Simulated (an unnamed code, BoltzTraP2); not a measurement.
## SnSeS: band edges, effective masses and transport

Wanted: the gap, valleys, effective masses and constant-relaxation-time transport of SnSeS.

Calculated with the unnamed code; DFT PBEsol, scalar-relativistic, plane waves, PAW.

Report form: the programs' logs are mostly left out.

### 1. The starting structure

Symmetry: P3m1, No. 156, trigonal system. Conventional cell: a = 3.760 Å, b = 3.760 Å, c = 6.364 Å, α = 90.00°, β = 90.00°, γ = 120.00°. Sn has 3 S at 2.61 Å and 3 Se at 2.69 Å nearest. Nearest to Se lie 3 Sn at 2.69 Å. Nearest to S lie 3 Sn at 2.61 Å. Farther neighbours and most contacts between anions are not listed.

As a file:

```cif
data_structure
_symmetry_space_group_name_H-M 'P 1'
_symmetry_Int_Tables_number 1
_cell_length_a 3.7602
_cell_length_b 3.7602
_cell_length_c 6.3640
_cell_angle_alpha 90.000
_cell_angle_beta 90.000
_cell_angle_gamma 120.000
_cell_volume 77.93
loop_
_atom_site_label
_atom_site_type_symbol
_atom_site_fract_x
_atom_site_fract_y
_atom_site_fract_z
_atom_site_occupancy
Sn1 Sn 0.33333 0.66667 0.00765 1
Se2 Se 0.00000 0.00000 0.75771 1
S3 S 0.66667 0.33333 0.23464 1
```

### 2. A first look on a coarse mesh

A coarse mesh with broad smearing shows cheaply whether there is a gap and how far the cell is from rest. The later settings follow from it.

Contents of input.yaml:

```yaml
crystal:
  lattice:
    - [3.760203, 0.0, 0.0]
    - [-1.880101, 3.256431, 0.0]
    - [0.0, 0.0, 6.364025]
  atoms:
    - { symbol: Sn, position: [0.333333, 0.666667, 0.007646] }
    - { symbol: Se, position: [0.0, 0.0, 0.75771] }
    - { symbol: S, position: [0.666667, 0.333333, 0.234645] }
kpoints:
  mp_grid: { grid: [6, 6, 4] }
hamiltonian:
  xc: pbesol
scf:
  occupations: { method: gaussian, width: 0.1 }
output:
  forces: true
  stress: true
  eigenvalues: true
```

Command:

```console
$ dft run input.yaml --threads 2 --pin off --max-ram 5120MiB --backend cpu --events-out ev --progress --plain --runs-dir out
```

Run time: 2.6 s. Hardware: 2 threads of Intel Xeon Platinum 8488C (Sapphire Rapids), shared host; peak memory 0.45 GiB; 3.9 s of CPU time.

This step gave:

| Item | Value |
| --- | --- |
| free energy | -12259.9689 eV |
| pressure | -0.6843 GPa |
| energy per atom | -4086.6563 eV |
| volume per atom | 25.98 Å³ |
| VBM k | 0, 0, -0.5 |
| CBM k | 0, -0.5, -0.5 |
| gap on the ground-state mesh | 0.9255 eV |
| direct gap on the ground-state mesh | 1.314 eV |

The cell starts near rest (-0.7 GPa), and the mesh shows a gap of 0.93 eV.

### 3. Relaxing the structure

Band edges move by tens of meV for each per cent of volume, so cell and ions are relaxed before anything is read from the bands.

input.yaml, the sections that differ from step 2:

```yaml
kpoints:
  mp_grid: { grid: [9, 9, 4] }
scf:
  occupations: { method: gaussian, width: 0.02 }
output:
  forces: true
  stress: true
  eigenvalues: true
  write_density: true
  write_potential: true
  elf: true
  volumetric_format: npy
relax:
  adjacent_minimum: "off"
  f_tol: 0.005
  max_steps: 80
  cell: { stress_tol: 0.05 }
# crystal, hamiltonian: as in step 2
```

Wall time 24 s (2 threads); peak memory 0.51 GiB; 47 s of CPU time.

The steps of the relaxation:

```csv
step,energy less that of the first step (eV),largest force component (eV/Å),pressure (GPa),volume (Å³)
1,0.0000,0.0511,-0.72,77.93
2,0.0104,0.2938,-0.04,74.00
3,-0.0071,0.0519,0.07,75.79
4,-0.0084,0.0208,-0.03,75.13
5,-0.0098,0.0435,-0.02,74.11
6,-0.0103,0.0219,-0.01,73.66
7,-0.0103,0.0021,0.00,73.77
8*,-0.0094,0.0022,0.00,73.77
```

Relaxation steps marked * repeat the geometry before them on a plane-wave basis chosen anew for their cell, so energy and pressure can jump there. Relaxation step 2 was tried and not accepted.

Forces are held to the 6 operations that the run works with; a distortion that breaks them can't arise in this run.

| conventional cell, symmetrised | before | after | change |
| --- | --- | --- | --- |
| a (Å) | 3.760 | 3.734 | -0.7 % |
| b (Å) | 3.760 | 3.734 | -0.7 % |
| c (Å) | 6.364 | 6.110 | -4.0 % |
| volume (Å³/atom) | 25.98 | 24.59 | -5.3 % |

The atoms that moved most (Å, as changes of fractional coordinates times the final cell):

```csv
atom,dx,dy,dz,length
Se2,0.000,0.000,-0.074,0.074
S3,0.000,0.000,0.073,0.073
```

Final coordinates:

```
Sn Se S
1.0
     3.73378    0.00000    0.00000
    -1.86689    3.23355    0.00000
     0.00000    0.00000    6.10995
Sn Se S
1 1 1
Direct
  0.33333 0.66667 0.00782
  0.00000 0.00000 0.74559
  0.66667 0.33333 0.24659
```

Numbers from this step:

| Item | Value |
| --- | --- |
| free energy | -12259.9874 eV |
| pressure | -0.004623 GPa |
| energy per atom | -4086.6625 eV |
| volume per atom | 24.59 Å³ |
| VBM k | 0, 0.1111, -0.25 |
| CBM k | 0, 0.4444, 0.25 |
| gap on the ground-state mesh | 0.8792 eV |
| direct gap on the ground-state mesh | 1.317 eV |

ELF in the ac plane at fractional y = 0.333, with atoms of S within 0.2 Å of it. It is the smooth field of the valence electrons, not physical close to the nuclei.

Ten even steps from '_' (0.02) to '@' (0.92), each cell a mean:
```
::------::::....________..::
--======----..__________..::
++******++==::__________..--
**######**++::..________::==
**##%%%%##++--..________::==
**##%%%%##**--..________::==
**##%%####++--..________::==
**######**==::__________..--
==******++--..____________::
..--==--::..________________
______________..::----..____
____________::++######**--..
..________--##%%@@@@@@@@##++
--______::**%%@@@@@@@@@@@@##
++..____--##@@@@%%%%%%@@@@%%
++::__..==##@@%%==..::##@@%%
++::....==##@@##--__..**%%%%
++::..::==##%%%%**--==%%@@%%
==::::::--**%%%%%%####%%%%##
--::::::::==**##%%%%%%####++
::::::::::::--++++****++==--
::::::::::::::::::--::::::::
```
Columns run along a (3.7 Å), rows up along c (6.1 Å). Atoms in or near the plane, at fractional coordinates: S at (0.67, 0.25).

Valence density in the ac plane at fractional y = 0.333, with atoms of S within 0.2 Å of it. It is the smooth field of the valence electrons, not physical close to the nuclei.

Ten even steps from '0' (0.0 e/Å³) to '9' (1.1 e/Å³), each cell a mean:
```
22332110000001
22332100000001
23332100000001
23332100000001
23432100000001
23332100000001
12322100000001
11111000000000
00100000000000
00000000000000
00000000000000
00000000111000
00000012343210
00000124787531
10000147999852
10001269746974
10001369624984
11011368978974
11111246899753
11111224555432
12222112222211
22332111111111
```
Columns run along a (3.7 Å), rows up along c (6.1 Å). Atoms in or near the plane, at fractional coordinates: S at (0.67, 0.25).

Electrostatic potential energy in the ac plane at fractional y = 0.333, with atoms of S within 0.2 Å of it. With pseudopotentials it is smooth inside the atoms' cores, unlike the true potential.

Ten even steps from '0' (-29 eV) to '9' (13 eV), each cell a mean:
```
77667889999998
87778899999998
88888899999999
88888899999999
88778899999999
88778999999999
88888999999999
99889999999999
99999999999999
99999999999999
99999999999999
99999999999999
99999999888899
99999987434689
99999973000268
99999851010037
99999850021037
89998862000047
88888875211478
87778888666788
77667888888888
76667889999988
```
Columns run along a (3.7 Å; values clipped at the 3rd and 97th percentile), rows up along c (6.1 Å). Atoms in or near the plane, at fractional coordinates: S at (0.67, 0.25).

### 4. Tighter thresholds

The runs that follow take small differences, which need a base closer to rest than an ordinary relaxation gives.

Contents of input.yaml:

```yaml
crystal:
  lattice:
    - [3.733780705, -2.866e-07, 0.0]
    - [-1.8668901043, 3.233549086, 0.0]
    - [0.0, 0.0, 6.1099509225]
  atoms:
    - { symbol: Sn, position: [0.3333333333, 0.6666666667, 0.0078224781] }
    - { symbol: Se, position: [0.0, 0.0, 0.745589343] }
    - { symbol: S, position: [0.6666666667, 0.3333333333, 0.2465891789] }
kpoints:
  mp_grid: { grid: [9, 9, 4] }
hamiltonian:
  xc: pbesol
scf:
  occupations: { method: fixed }
output:
  forces: true
  stress: true
  eigenvalues: true
relax:
  adjacent_minimum: "off"
  f_tol: 0.001
  max_steps: 60
  cell: { stress_tol: 0.01 }
```

It took 11 s on 2 threads; peak memory 0.49 GiB.

Little changed from the start: no atom moved by 0.005 Å and no cell edge by 0.1 %.

Numbers from this step:

```
pressure                            : 0.001202 GPa
volume per atom                     : 24.58 Å³
gap on the ground-state mesh        : 0.8786 eV
direct gap on the ground-state mesh : 1.316 eV
```

### 5. Bands over the whole zone

A mesh of 18×18×10 points at fixed density shows where the extrema lie and feeds the interpolation.

Contents of input.yaml:

```yaml
crystal:
  lattice:
    - [3.7337755923, -2.866e-07, 0.0]
    - [-1.8668875479, 3.2335446582, 0.0]
    - [0.0, 0.0, 6.1076939767]
  atoms:
    - { symbol: Sn, position: [0.3333333333, 0.6666666667, 0.0078451556] }
    - { symbol: Se, position: [0.0, 0.0, 0.7454971594] }
    - { symbol: S, position: [0.6666666667, 0.3333333333, 0.246658685] }
kpoints:
  mp_grid: { grid: [9, 9, 4] }
  band_path:
    path:
      - [[0.0, 0.0, 0.0], [0.5, 0.0, 0.0], [0.33333333, 0.33333333, 0.0], [0.0, 0.0, 0.0], [0.0, 0.0, 0.5], [0.5, 0.0, 0.5], [0.33333333, 0.33333333, 0.5], [0.0, 0.0, 0.5]]
      - [[0.5, 0.0, 0.5], [0.5, 0.0, 0.0]]
      - [[0.33333333, 0.33333333, 0.5], [0.33333333, 0.33333333, 0.0]]
    npoints: 8
hamiltonian:
  xc: pbesol
scf:
  occupations: { method: gaussian, width: 0.01 }
  n_extra_bands: 9
output:
  eigenvalues: true
  boltztrap: { nscf_kmesh: [18, 18, 10] }
checkpoint:
  read: start.run
  write: ck
  compress: false
  write_wavefunctions: false
  write_every: 100000
```

Elapsed: 17 s, on 2 threads; peak memory 0.6 GiB; 33 s of CPU time.

Electronic bands along the path, in eV, zero at the Fermi level of the run; v1 is the highest filled band, c1 the lowest empty one:

```csv
point,v4,v3,v2,v1,c1,c2,c3,c4
Γ,-1.40,-0.66,-0.52,-0.52,0.80,2.77,4.44,4.44
halfway,-2.75,-2.41,-0.79,-0.56,1.65,3.63,5.14,5.29
M,-3.36,-3.06,-1.69,-0.76,0.79,3.47,5.00,5.13
halfway,-3.72,-3.31,-1.76,-1.67,1.15,4.76,5.17,5.88
K,-4.01,-3.78,-2.09,-1.91,1.01,5.91,5.99,6.43
halfway,-3.76,-2.00,-1.56,-0.70,1.83,4.57,4.83,5.39
Γ,-1.40,-0.66,-0.52,-0.52,0.80,2.77,4.44,4.44
halfway,-1.42,-1.42,-0.48,-0.48,1.57,2.80,4.32,4.32
A,-1.43,-1.43,-0.44,-0.44,2.04,2.82,4.20,4.20
halfway,-2.29,-2.24,-1.91,-0.79,1.38,4.16,5.34,5.40
L,-2.92,-2.49,-1.31,-1.10,0.45,3.77,4.47,5.42
halfway,-3.97,-3.17,-1.15,-0.96,1.35,4.18,4.85,5.32
H,-4.52,-4.14,-1.02,-0.86,2.03,4.26,4.31,5.92
halfway,-3.21,-2.34,-1.49,-1.22,1.84,4.32,5.25,5.56
A,-1.43,-1.43,-0.44,-0.44,2.04,2.82,4.20,4.20
jump to L,-2.92,-2.49,-1.31,-1.10,0.45,3.77,4.47,5.42
halfway,-3.00,-2.99,-1.33,-0.93,0.46,3.64,5.19,5.49
M,-3.36,-3.06,-1.69,-0.76,0.79,3.47,5.00,5.13
jump to H,-4.52,-4.14,-1.02,-0.86,2.03,4.26,4.31,5.92
halfway,-4.30,-3.97,-1.54,-1.39,1.49,5.02,5.09,6.24
K,-4.01,-3.78,-2.09,-1.91,1.01,5.91,5.99,6.43
```

On this path the gap is indirect, 0.84 eV, with the valence top at A and the conduction bottom between L and M. The least direct gap is 1.32 eV.

### 6. Search between mesh points

An extremum need not lie on a mesh point. Small steps around each candidate give slope and curvature, and a Newton step moves towards the true extremum.

input.yaml, the sections that differ from step 5:

```yaml
kpoints:
  mp_grid: { grid: [9, 9, 4] }
output:
  eigenvalues: true
  eigenstates:
    kpoints:
      - [0.0, 0.444444444, 0.3]
      - [0.030566165, 0.429161364, 0.3]
      - [-2.0e-09, 0.470915521, 0.3]
      - [0.0, 0.444444444, 0.35]
      - [0.021613541, 0.452355552, 0.3]
      - [0.021613544, 0.414919797, 0.3]
      - [0.021613542, 0.433637675, 0.335355339]
      - [0.021613542, 0.433637675, 0.264644661]
      [... 30 more points cut here ...]
# crystal, hamiltonian, scf, checkpoint: as in step 5
```

It took 4.2 s on 2 threads; peak memory 0.47 GiB; 8.2 s of CPU time.

### 7. Locating the extrema

input.yaml, the sections that differ from step 6:

```yaml
output:
  eigenvalues: true
  eigenstates:
    kpoints:
      - [0.0, 0.461495461, 0.340663131]
      - [0.010188722, 0.456401101, 0.340663131]
      - [-1.0e-09, 0.470319153, 0.340663131]
      - [0.0, 0.461495461, 0.357329798]
      - [0.007204514, 0.464132497, 0.340663131]
      - [0.007204515, 0.451653912, 0.340663131]
      - [0.007204514, 0.457893205, 0.352448244]
      - [0.007204514, 0.457893205, 0.328878018]
      [... 30 more points cut here ...]
# crystal, kpoints, hamiltonian, scf, checkpoint: as in step 6
```

Run time: 4.1 s. Hardware: 2 threads; peak memory 0.46 GiB.

### 8. Curvature at the band edges

Central differences along 13 directions give the curvature at each extremum. Two step lengths are used, which the caption names.

input.yaml, the sections that differ from step 7:

```yaml
output:
  eigenvalues: true
  eigenstates:
    kpoints:
      - [0.0, 0.461135417, 0.340351565]
      - [0.004753991, 0.458758421, 0.340351565]
      - [0.0, 0.465252493, 0.340351565]
      - [0.0, 0.461135417, 0.348128122]
      - [0.003361579, 0.46236584, 0.340351565]
      - [0.003361579, 0.456543414, 0.340351565]
      - [0.003361579, 0.459454627, 0.345850421]
      - [0.003361579, 0.459454627, 0.334852708]
      [... 257 more points cut here ...]
# crystal, kpoints, hamiltonian, scf, checkpoint: as in step 7
```

Elapsed: 13 s, on 2 threads; peak memory 0.56 GiB; 26 s of CPU time.

Numbers from this step:

```yaml
gap: 0.7946 eV
least_direct_gap_at_the_extrema: 1.316 eV
```

Principal masses from central differences at 0.008 and 0.03 1/Å; none where several bands meet, where no mass tensor could be fitted or where the gap at the point is too small for a parabola. Band extrema:

| band | point | k1 | k2 | k3 | valleys in the zone | degeneracy | E - E_VBM (eV) | direct gap there (eV) | m1 (m_e) | m2 (m_e) | m3 (m_e) | DOS mass of one valley (m_e) | conductivity mass (m_e) | non-parabolicity (1/eV) |
| --- | --- | --- | --- | --- | --- | --- | --- | --- | --- | --- | --- | --- | --- | --- |
| conduction | (0,0.46,0.34) | 0 | 0.4611 | 0.3404 | 6 | 1 | 0.7946 | 1.382 | 0.203 | 0.455 | 0.66 | 0.394 | 0.348 | - |
| conduction | Γ | 0 | 0 | 0 | 1 | 1 | 1.23 | 1.316 | 0.129 | 0.129 | 0.162 | 0.139 | 0.138 | - |
| conduction | K | 0.3333 | 0.3333 | 0 | 2 | 1 | 1.448 | 2.929 | 0.445 | 0.888 | 0.888 | 0.705 | 0.667 | - |
| valence | (0,0.09,-0.25) | 0 | 0.0853 | -0.2466 | 6 | 1 | 0 | 2.28 | 0.262 | 1.29 | 13.8 | 1.67 | 0.644 | - |
| valence | A | 0 | 0 | -0.5 | 1 | 2 | -0.0065 | 2.485 | - | - | - | - | - | - |

Cartesian directions of the cell. Directional masses, by row:

```
      band           point  branch from the edge  offset from the edge (eV)  m along 100 (m_e)  m along 010 (m_e)  m along 001 (m_e)  m along 110 (m_e)  m along 101 (m_e)  m along 011 (m_e)  m along 111 (m_e)
conduction   (0,0.46,0.34)                     1                          0              0.204              0.657              0.457              0.311              0.281              0.562              0.354
conduction               Γ                     1                          0              0.129              0.129              0.162              0.129              0.144              0.144              0.138
conduction               K                     1                          0              0.887              0.887              0.445              0.888              0.592              0.592              0.667
   valence  (0,0.09,-0.25)                     1                          0              0.262               1.75               3.66              0.457               0.49               9.25              0.745
   valence               A                     1                          0                1.9               1.94               5.07               1.92               3.23                  -               1.59
   valence               A                     2                          0               0.18               0.18               5.07               0.18              0.342              0.309              0.281
```

The refined gap is 0.795 eV, 84 meV under the value on the ground-state mesh, which misses an extremum.

(Continued in part 2 of 2.)

[Launcher and loader lines and one remark on files are left out of these logs.]

[Logs are printed without paths, hosts, clocks, repeated set-up lines and the standing remarks that a program may print on its own settings, such as how far it seeks lower states.]

[Hosts, paths, dates, database ids (printed as entryN), source tags and the programs' standing remarks are cut or masked in the printed files.]
